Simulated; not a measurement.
# Ni_C (0) in a 128-atom cell of C (Fd-3m)

Wanted: the geometry of Ni_C at charge 0 in C (Fd-3m), and the states that it brings. We take a cell of 128 host atoms with 1 C taken out and 1 Ni put in.

Program: an electronic-structure code. Level of theory: plane-wave PAW DFT, PBEsol; relaxation and single points of a defect supercell. Results are calculated unless marked as measured.

## (1) Starting point

The cell holds 128 atoms: 127 C and 1 Ni. Its edges and angles: a = 10.052 Å, b = 10.052 Å, c = 10.052 Å, α = 60.0°, β = 60.0°, γ = 60.0°. It derives from C (space group Fd-3m). Nearest the centre at fractional (0.500, 0.500, 0.500): Ni85 at 0.00 Å, C86 at 1.54 Å, C54 at 1.54 Å, C78 at 1.54 Å, C84 at 1.54 Å, C53 at 2.51 Å, C55 at 2.51 Å, C83 at 2.51 Å.

The host's dielectric constants go in as inputs: 5.87 for the electrons alone, 5.87 with the ions, from a response run on this crystal (DFPT, PBEsol) at that run's own cell.

The cell's shortest repeat is 10.1 Å.

## (2) Relaxation, PBEsol

Random displacements of about 0.05 Å break the site symmetry at the start, so that the relaxation can reach a distorted minimum if there is one. Forces are taken at one point at (¼, ¼, ¼).

Contents of q0.relax/input.yaml:

```yaml
crystal:
  lattice:
    - [0.0, 1.77688093, 1.77688093]
    - [1.77688093, 0.0, 1.77688093]
    - [1.77688093, 1.77688093, 0.0]
  atoms:
    - { symbol: C, position: [0.0, 0.0, 0.0] }
    - { symbol: C, position: [0.25, 0.25, 0.25] }
  supercell: [4, 4, 4]
  defects: [{ substitution: { at: 84, symbol: Ni } }]
basis:
  ecutwfc: 420
  xc_grid: 2
hamiltonian:
  xc: pbesol
  pseudopotentials: { kind: paw, paw: { folder: soft_1 }, xc_functional: pbe }
kpoints:
  mp_grid: { grid: [1, 1, 1], shift: [0.25, 0.25, 0.25] }
scf:
  occupations: { method: fixed }
  max_iter: 60
output:
  forces: true
  charged_corrections: { epsilon: 5.87, static_epsilon: 5.87 }
relax:
  f_tol: 0.02
  max_steps: 80
  random_displacement: { amplitude: 0.05, seed: 2068 }
checkpoint:
  write: "../q0.relax.run"
  compress: false
  write_wavefunctions: true
  write_every: 100000
```

Started as:

```bash
$ dft run input.yaml --threads 4 --pin off --max-ram 7536MiB --backend cpu --events-out ev --progress --plain --runs-dir out
```

Numbers of over 12 decimals in the logs are rounded to 6 here.

The log of the run:

```text
[... repeated set-up lines and file paths are left out, and long positions are rounded to six places ...]
Engine: dft, aarch64-unknown-linux-gnu
Pseudopotentials: kind: paw
Pseudopotential: C, paw, valence charge 4, recommended cutoff 420 eV (normal), soft_1/C.paw
Pseudopotential: Ni, paw, valence charge 18, recommended cutoff 420 eV (normal), soft_1/Ni.paw
Functional definition: PBEsol
  exchange = pbesol_x
  correlation = pbesol_c
Crystal: 128 atoms, lattice volume = 718.100 Å³
Basis set: ecut = 420 eV, 14163 PW (Γ), exchange–correlation on 144×144×144 points (8 copies of the dense FFT grid, shifted against one another)
Bands: 391, of which v1, the nominal top of the filled ones, is band 263 counted from 1 (262 counted from 0)
Symmetry: 1 space group operations
k-points: 1
Non-local potential: C, projectors of the file, l = 0: 2, l = 1: 2, l = 2: 1
Non-local potential: Ni, projectors of the file, l = 0: 3, l = 1: 2, l = 2: 3, l = 3: 1
PAW form: soft (Blöchl's): semilocal exchange-correlation on the pseudo side does not see the compensation charge
PAW frozen core: C, regenerated for the run's functional, and the local potential with it (the file was generated under x = pbe(κ = 0.804, μ = 0.219515), c = pbe(β = 0.066725))
PAW frozen core: Ni, regenerated for the run's functional, and the local potential with it (the file was generated under x = pbe(κ = 0.804, μ = 0.219515), c = pbe(β = 0.066725))
PAW one-centre angular grid: C, 110 points (default); XC on 64 Gauss nodes
PAW one-centre angular grid: Ni, 590 points (default); XC on 64 Gauss nodes
Initial density: superposition of atomic densities (chi_scale 0.1, normalization cell, long waves kept (reshape's long-wave potential 0.37 eV rms))
Initial wavefunctions: pseudopotential atomic-orbital guess
Functional: x = pbesol(κ = 0.804, μ = 0.123457), c = pbesol(β = 0.046)
SCF iter   1: F=—  HF=-37157.719367 eV  |F-HF|=—  |Δ(HF+E_count)|=         —  Δρ=1.65e-1  dr2=2.10e2  ethr=3.10e-3  ⟨swp⟩=5.0  Hψ=1303  notcnv=0  defer=126
preconditioner: auto → Resta (q_TF=auto, 2.590 Å⁻¹)  ε∞=4.4  [insulator: Δε(μ)=0.457 eV  Ē_g=17.169 eV  n_scr=180 (ndim 8)  ℏωp=31.5 eV  f_vac=0.000  ε∞_Penn≈4.4]
SCF iter   2: F=—  HF=-37132.997596 eV  |F-HF|=—  |Δ(HF+E_count)|=    2.47e1  Δρ=1.74e-1  dr2=1.52e2  ethr=3.10e-3  ⟨swp⟩=6.0  Hψ=956  notcnv=0  defer=120
SCF iter   3: F=—  HF=-37120.415915 eV  |F-HF|=—  |Δ(HF+E_count)|=    1.26e1  Δρ=1.02e-1  dr2=5.47e1  ethr=3.10e-3  ⟨swp⟩=4.0  Hψ=933  notcnv=0  defer=125
SCF iter   4: F=—  HF=-37110.261241 eV  |F-HF|=—  |Δ(HF+E_count)|=    1.02e1  Δρ=4.84e-2  dr2=1.63e1  ethr=3.10e-3  ⟨swp⟩=3.0  Hψ=666  notcnv=0  defer=126
SCF iter   5: F=—  HF=-37108.317123 eV  |F-HF|=—  |Δ(HF+E_count)|=    1.94e0  Δρ=2.15e-2  dr2=4.43e0  ethr=3.10e-3  ⟨swp⟩=3.0  Hψ=408  notcnv=0  defer=123
SCF iter   6: F=—  HF=-37107.598700 eV  |F-HF|=—  |Δ(HF+E_count)|=   7.18e-1  Δρ=1.14e-2  dr2=1.15e0  ethr=8.43e-4  ⟨swp⟩=3.0  Hψ=313  notcnv=0  defer=126
SCF iter   7: F=—  HF=-37107.497184 eV  |F-HF|=—  |Δ(HF+E_count)|=   1.02e-1  Δρ=1.65e-2  dr2=1.71e0  ethr=2.19e-4  ⟨swp⟩=3.0  Hψ=671  notcnv=0  defer=123
SCF iter   8: F=—  HF=-37107.386553 eV  |F-HF|=—  |Δ(HF+E_count)|=   1.11e-1  Δρ=3.48e-3  dr2=5.97e-2  ethr=2.19e-4  ⟨swp⟩=3.0  Hψ=274  notcnv=0  defer=122
SCF iter   9: F=—  HF=-37107.389004 eV  |F-HF|=—  |Δ(HF+E_count)|=   2.45e-3  Δρ=6.97e-3  dr2=2.54e-1  ethr=1.14e-5  ⟨swp⟩=3.0  Hψ=538  notcnv=0  defer=126
SCF iter  10: F=—  HF=-37107.377453 eV  |F-HF|=—  |Δ(HF+E_count)|=   1.16e-2  Δρ=1.36e-3  dr2=1.04e-2  ethr=1.14e-5  ⟨swp⟩=3.0  Hψ=276  notcnv=0  defer=126
SCF iter  11: F=—  HF=-37107.377027 eV  |F-HF|=—  |Δ(HF+E_count)|=   4.26e-4  Δρ=1.07e-3  dr2=6.18e-3  ethr=1.97e-6  ⟨swp⟩=2.0  Hψ=383  notcnv=0  defer=126
SCF iter  12: F=—  HF=-37107.376016 eV  |F-HF|=—  |Δ(HF+E_count)|=   1.01e-3  Δρ=5.83e-4  dr2=2.35e-3  ethr=1.17e-6  ⟨swp⟩=2.0  Hψ=394  notcnv=0  defer=124
SCF iter  13: F=—  HF=-37107.376016 eV  |F-HF|=—  |Δ(HF+E_count)|=   3.57e-7  Δρ=1.04e-3  dr2=6.61e-3  ethr=4.47e-7  ⟨swp⟩=2.0  Hψ=378  notcnv=0  defer=123  recentre
SCF iter  14: F=—  HF=-37107.376329 eV  |F-HF|=—  |Δ(HF+E_count)|=   3.13e-4  Δρ=2.27e-3  dr2=3.43e-2  ethr=4.47e-7  ⟨swp⟩=2.0  Hψ=272  notcnv=0  defer=123
SCF iter  15: F=—  HF=-37107.375926 eV  |F-HF|=—  |Δ(HF+E_count)|=   4.04e-4  Δρ=3.65e-4  dr2=8.96e-4  ethr=4.47e-7  ⟨swp⟩=2.0  Hψ=272  notcnv=0  defer=123
SCF iter  16: F=—  HF=-37107.375914 eV  |F-HF|=—  |Δ(HF+E_count)|=   1.17e-5  Δρ=2.52e-4  dr2=3.66e-4  ethr=1.70e-7  ⟨swp⟩=1.0  Hψ=271  notcnv=0  defer=123
SCF iter  17: F=-37107.375904 eV  HF=-37107.375907 eV  |F-HF|=2.28e-6  |Δ(HF+E_count)|=   7.29e-6  Δρ=2.17e-5  dr2=2.78e-6  ethr=1.90e-9  ⟨swp⟩=4.0  Hψ=1202  notcnv=0
SCF 1 converged in 17 iterations: F = -37107.375904 eV  dr2 = 2.78e-6
  greatest PAW one-centre occupation: 1.002 electrons in one spin orbital (limit 2), on the Ni atom at site 84 (counted from 0), in its partial waves of l = 1
relax step   1: F+E_penalty+E_count = -37107.37590429 eV  Δ(F+E_penalty+E_count) = +0.000e0 eV  max|allowed force component| = 1.058e1 eV/Å  Δτ_max = 0.0000 Å  (17 SCF iters, dr2 threshold 1.00e-5 eV, accepted)
[... the SCF cycles and remarks between the steps are left out from here to the last step ...]
relax step   2: F+E_penalty+E_count = -37117.08638514 eV  Δ(F+E_penalty+E_count) = -9.710e0 eV  max|allowed force component| = 6.116e0 eV/Å  Δτ_max = 0.1297 Å  (8 SCF iters, dr2 threshold 1.00e-4 eV, accepted)
relax step   3: F+E_penalty+E_count = -37119.75843224 eV  Δ(F+E_penalty+E_count) = -2.672e0 eV  max|allowed force component| = 3.079e0 eV/Å  Δτ_max = 0.2000 Å  (7 SCF iters, dr2 threshold 1.00e-4 eV, accepted)
relax step   4: F+E_penalty+E_count = -37120.27422689 eV  Δ(F+E_penalty+E_count) = -5.158e-1 eV  max|allowed force component| = 8.510e-1 eV/Å  Δτ_max = 0.0697 Å  (7 SCF iters, dr2 threshold 1.00e-4 eV, accepted)
relax step   5: F+E_penalty+E_count = -37120.18288879 eV  Δ(F+E_penalty+E_count) = +9.134e-2 eV  max|allowed force component| = 1.361e0 eV/Å  Δτ_max = 0.1593 Å  (12 SCF iters, dr2 threshold 5.53e-5 eV, rejected (line search))
relax step   6: F+E_penalty+E_count = -37120.37024054 eV  Δ(F+E_penalty+E_count) = -9.601e-2 eV  max|allowed force component| = 2.135e-1 eV/Å  Δτ_max = 0.0567 Å  (9 SCF iters, accepted)
relax step   7: F+E_penalty+E_count = -37120.37475372 eV  Δ(F+E_penalty+E_count) = -4.513e-3 eV  max|allowed force component| = 8.843e-2 eV/Å  Δτ_max = 0.0112 Å  (6 SCF iters, dr2 threshold 2.87e-6 eV, accepted)
relax step   8: F+E_penalty+E_count = -37120.37596773 eV  Δ(F+E_penalty+E_count) = -1.214e-3 eV  max|allowed force component| = 5.856e-2 eV/Å  Δτ_max = 0.0073 Å  (7 SCF iters, dr2 threshold 4.92e-7 eV, accepted)
relax step   9: F+E_penalty+E_count = -37120.37630237 eV  Δ(F+E_penalty+E_count) = -3.346e-4 eV  max|allowed force component| = 4.235e-2 eV/Å  Δτ_max = 0.0025 Å  (6 SCF iters, dr2 threshold 5.89e-7 eV, accepted)
relax step  10: F+E_penalty+E_count = -37120.37666810 eV  Δ(F+E_penalty+E_count) = -3.657e-4 eV  max|allowed force component| = 5.724e-2 eV/Å  Δτ_max = 0.0042 Å  (6 SCF iters, dr2 threshold 7.87e-7 eV, accepted)
relax step  11: F+E_penalty+E_count = -37120.37845478 eV  Δ(F+E_penalty+E_count) = -1.787e-3 eV  max|allowed force component| = 1.737e-1 eV/Å  Δτ_max = 0.0238 Å  (7 SCF iters, dr2 threshold 1.71e-6 eV, accepted)
relax step  12: F+E_penalty+E_count = -37120.28425870 eV  Δ(F+E_penalty+E_count) = +9.420e-2 eV  max|allowed force component| = 1.607e0 eV/Å  Δτ_max = 0.1480 Å  (7 SCF iters, dr2 threshold 3.02e-5 eV, rejected (line search))
relax step  13: F+E_penalty+E_count = -37120.37969192 eV  Δ(F+E_penalty+E_count) = -1.237e-3 eV  max|allowed force component| = 1.667e-1 eV/Å  Δτ_max = 0.0070 Å  (10 SCF iters, accepted)
relax step  14: F+E_penalty+E_count = -37120.38142266 eV  Δ(F+E_penalty+E_count) = -1.731e-3 eV  max|allowed force component| = 3.091e-1 eV/Å  Δτ_max = 0.0995 Å  (7 SCF iters, dr2 threshold 2.56e-5 eV, accepted)
relax step  15: F+E_penalty+E_count = -37120.36431129 eV  Δ(F+E_penalty+E_count) = +1.711e-2 eV  max|allowed force component| = 7.654e-1 eV/Å  Δτ_max = 0.0288 Å  (6 SCF iters, dr2 threshold 8.81e-5 eV, rejected (line search))
relax step  16: F+E_penalty+E_count = -37120.39237768 eV  Δ(F+E_penalty+E_count) = -1.096e-2 eV  max|allowed force component| = 1.634e-1 eV/Å  Δτ_max = 0.0140 Å  (9 SCF iters, accepted)
relax step  17: F+E_penalty+E_count = -37120.36935395 eV  Δ(F+E_penalty+E_count) = +2.302e-2 eV  max|allowed force component| = 3.481e-1 eV/Å  Δτ_max = 0.0416 Å  (7 SCF iters, dr2 threshold 7.45e-6 eV, rejected (line search))
relax step  18: F+E_penalty+E_count = -37120.39544233 eV  Δ(F+E_penalty+E_count) = -3.065e-3 eV  max|allowed force component| = 7.871e-2 eV/Å  Δτ_max = 0.0131 Å  (8 SCF iters, accepted)
relax step  19: F+E_penalty+E_count = -37120.39570905 eV  Δ(F+E_penalty+E_count) = -2.667e-4 eV  max|allowed force component| = 3.399e-2 eV/Å  Δτ_max = 0.0023 Å  (6 SCF iters, dr2 threshold 1.44e-6 eV, accepted)
relax step  20: F+E_penalty+E_count = -37120.39343024 eV  Δ(F+E_penalty+E_count) = +2.279e-3 eV  max|allowed force component| = 1.084e-1 eV/Å  Δτ_max = 0.0104 Å  (7 SCF iters, rejected (line search))
relax step  21: F+E_penalty+E_count = -37120.39594533 eV  Δ(F+E_penalty+E_count) = -2.363e-4 eV  max|allowed force component| = 2.454e-2 eV/Å  Δτ_max = 0.0024 Å  (7 SCF iters, accepted)
SCF iter   1: F=—  HF=-37120.396664 eV  |F-HF|=—  |Δ(HF+E_count)|=         —  Δρ=7.50e-5  dr2=2.69e-5  ethr=1.28e-7  ⟨swp⟩=4.0  Hψ=492  notcnv=0  defer=120
SCF iter   2: F=—  HF=-37120.395973 eV  |F-HF|=—  |Δ(HF+E_count)|=   6.91e-4  Δρ=3.63e-5  dr2=5.49e-6  ethr=5.12e-9  ⟨swp⟩=2.0  Hψ=662  notcnv=0  defer=120
SCF iter   3: F=—  HF=-37120.395973 eV  |F-HF|=—  |Δ(HF+E_count)|=   3.88e-8  Δρ=4.76e-5  dr2=1.13e-5  ethr=1.04e-9  ⟨swp⟩=3.0  Hψ=542  notcnv=0  defer=120
SCF iter   4: F=—  HF=-37120.395972 eV  |F-HF|=—  |Δ(HF+E_count)|=   1.30e-6  Δρ=1.21e-5  dr2=6.60e-7  ethr=1.04e-9  ⟨swp⟩=3.0  Hψ=542  notcnv=0  defer=120
SCF iter   5: F=-37120.395971 eV  HF=-37120.395971 eV  |F-HF|=2.17e-8  |Δ(HF+E_count)|=   1.02e-7  Δρ=3.16e-6  dr2=4.42e-8  ethr=1.90e-11  ⟨swp⟩=3.0  Hψ=1200  notcnv=0
SCF 22 converged in 5 iterations: F = -37120.395971 eV  dr2 = 4.42e-8
relax step  22: F+E_penalty+E_count = -37120.39597141 eV  Δ(F+E_penalty+E_count) = -2.608e-5 eV  max|allowed force component| = 8.645e-3 eV/Å  Δτ_max = 0.0005 Å  (5 SCF iters, accepted)
NSCF: frozen V_eff on 1 k-points
the band table was solved once a step of the walk had ended and its energy, with any forces and stress, was formed, with the checks that follow a solve (1762 applications of the Hamiltonian). They found nothing against the state; [...]
SCF converged after 5 iterations
Free energy (F): -37120.395971 eV
Harris-Foulkes:  -37120.395971 eV  (|F-HF|=2.17e-8)
Internal energy: -37120.395971 eV  (E = F + TS)
E sigma→0 (E₀):  -37120.395971 eV
Fermi energy:    15.341195 eV
--- Per-component energies (eV) ---
  E_band       = 1983.976996
  E_kinetic    = 11815.262634
  E_local      = -11528.373246  (includes V_loc(G=0)·N_el)
  E_nonlocal   = 2808.488525
  E_hartree    = 4055.972807
  E_xc         = -6148.837666
  E_vxc        = -7624.956370  (∫ρ·V_xc dr)
  E_paw        = -13830.413313  (= ΣΔE_a)
  E_vpaw       = -1598.390274  (= ΣTr[D̂ρ^β])
  E_aug_tail   = 0.003477  (compensation charges beyond the density's cutoff)
  E_ewald      = -24295.376241
  E_core_change = 2.877051  (= ΣΔE_core)
  E_smearing   = -0.000000  (= −TS)
  E_closure    = -0.000000  (closes the sum)
  Σ components = -37120.395971   (vs F -37120.395971, Δ=0.00e0)
--- Forces (eV/Å), atoms counted from 1 ---
  atom   1  C      0.00009539    -0.00054487     0.00004735
  atom   2  C     -0.00024336     0.00021458     0.00000297
  [... 50 atoms left out ...]
  atom  53  C     -0.00180310     0.00023762     0.00054350
  atom  54  C      0.00358941     0.00387927     0.00165060
  atom  55  C      0.00047729    -0.00024904    -0.00075503
  [... 5 atoms left out ...]
  atom  61  C     -0.00045445     0.00007500    -0.00006946
  [... 16 atoms left out ...]
  atom  78  C     -0.00142900    -0.00346169    -0.00207899
  atom  79  C      0.00185330    -0.00010794    -0.00052790
  [... 4 atoms left out ...]
  atom  84  C     -0.00458497     0.00122371    -0.00210977
  atom  85  Ni    -0.00435870     0.00320315     0.00864418
  atom  86  C      0.00468352    -0.00477363    -0.00720252
  atom  87  C      0.00057771     0.00017092     0.00154467
  [... 41 atoms left out ...]
  max |Σ_I F_I| component: 9.23e-5 eV/Å
--- Band table (eV) ---
  k-point 0: bands = ["-89.2994", "-50.0682", "-49.8720", "-49.7514", [... 383 left out ...] "24.5062", "24.6415", "24.6565", "24.6772"]
--- Relaxed structure (22 steps of the walk, 17 accepted, 0 SCFs on fresh bases) ---
  F+E_penalty+E_count = -37120.39597141 eV   max|allowed force component| = 8.645e-3 eV/Å
  atoms:
    - { symbol: C, position: [0.000174, -0.000695, -0.000258] }
    - { symbol: C, position: [0.062795, 0.062114, 0.061959] }
    [... 50 atoms left out ...]
    - { symbol: C, position: [0.249225, 0.500188, 0.498342] }
    - { symbol: C, position: [0.297352, 0.566638, 0.565590] }
    - { symbol: C, position: [0.251148, 0.499634, 0.749252] }
    [... 5 atoms left out ...]
    - { symbol: C, position: [0.249870, 0.750732, 0.498692] }
    [... 16 atoms left out ...]
    - { symbol: C, position: [0.567598, 0.297158, 0.568328] }
    - { symbol: C, position: [0.500947, 0.249285, 0.750632] }
    [... 4 atoms left out ...]
    - { symbol: C, position: [0.565880, 0.568085, 0.279925] }
    - { symbol: Ni, position: [0.514111, 0.514387, 0.485643] }
    - { symbol: C, position: [0.571045, 0.566695, 0.583752] }
    - { symbol: C, position: [0.501850, 0.499858, 0.758045] }
    [... 41 atoms left out ...]
```

Elapsed: 6.4 min, on 4 threads of Arm Neoverse V1, shared host; peak memory 1.9 GiB; 24 min of CPU time.

Relaxation path:

```tsv
step	energy less that of the first step (eV)	largest force component (eV/Å)
1	0.0000	10.5802
2	-9.7105	6.1158
3	-12.3825	3.0790
4	-12.8983	0.8510
5	-12.8070	1.3614
6	-12.9943	0.2135
7	-12.9988	0.0884
8	-13.0001	0.0586
9	-13.0004	0.0424
10	-13.0008	0.0572
11	-13.0026	0.1737
12	-12.9084	1.6069
13	-13.0038	0.1667
14	-13.0055	0.3091
15	-12.9884	0.7654
16	-13.0165	0.1634
17	-12.9935	0.3481
18	-13.0195	0.0787
19	-13.0198	0.0340
20	-13.0175	0.1084
21	-13.0200	0.0245
22	-13.0201	0.0086
```

Relaxation steps 5, 12, 15, 17, 20 were tried and not accepted.

The atoms that moved most (Å, from the sites as typed, ahead of the random displacement, the mean shift of all atoms taken out):

```tsv
atom	dx	dy	dz	length
C86	0.187	0.212	0.090	0.297
C84	-0.186	-0.207	0.063	0.286
Ni85	0.006	-0.002	0.202	0.202
C54	0.057	-0.086	-0.079	0.130
C78	-0.062	0.078	-0.073	0.123
C83	-0.066	-0.074	0.001	0.099
C87	0.062	0.070	0.012	0.095
C82	-0.039	-0.041	-0.007	0.057
```

The largest force component ends at 0.0086 eV/Å, within the tolerance of 0.02 eV/Å. The energy fell by 13.02 eV, counted from the randomly displaced start.

Neighbours of Ni85 at the end:

```tsv
atom	distance (Å)
C84	1.711
C86	1.721
C54	1.788
C78	1.790
C115	2.393
C93	2.395
C91	2.404
C117	2.418
```

(Part 1 of 2 ends here.)

[Logs are printed without paths, hosts, clocks, repeated set-up lines and the standing remarks that a program may print on its own settings, such as how far it seeks lower states.]

[Hosts, paths, dates, database ids (printed as entryN), source tags and the programs' standing remarks are cut or masked in the printed files.]

[A defect's name tells the site on which it was built; relaxed atoms can leave that site.]

[For some hosts the program warned that the k-mesh of the response run may be too coarse for force constants and the static dielectric constant; such warnings are not shown here.]
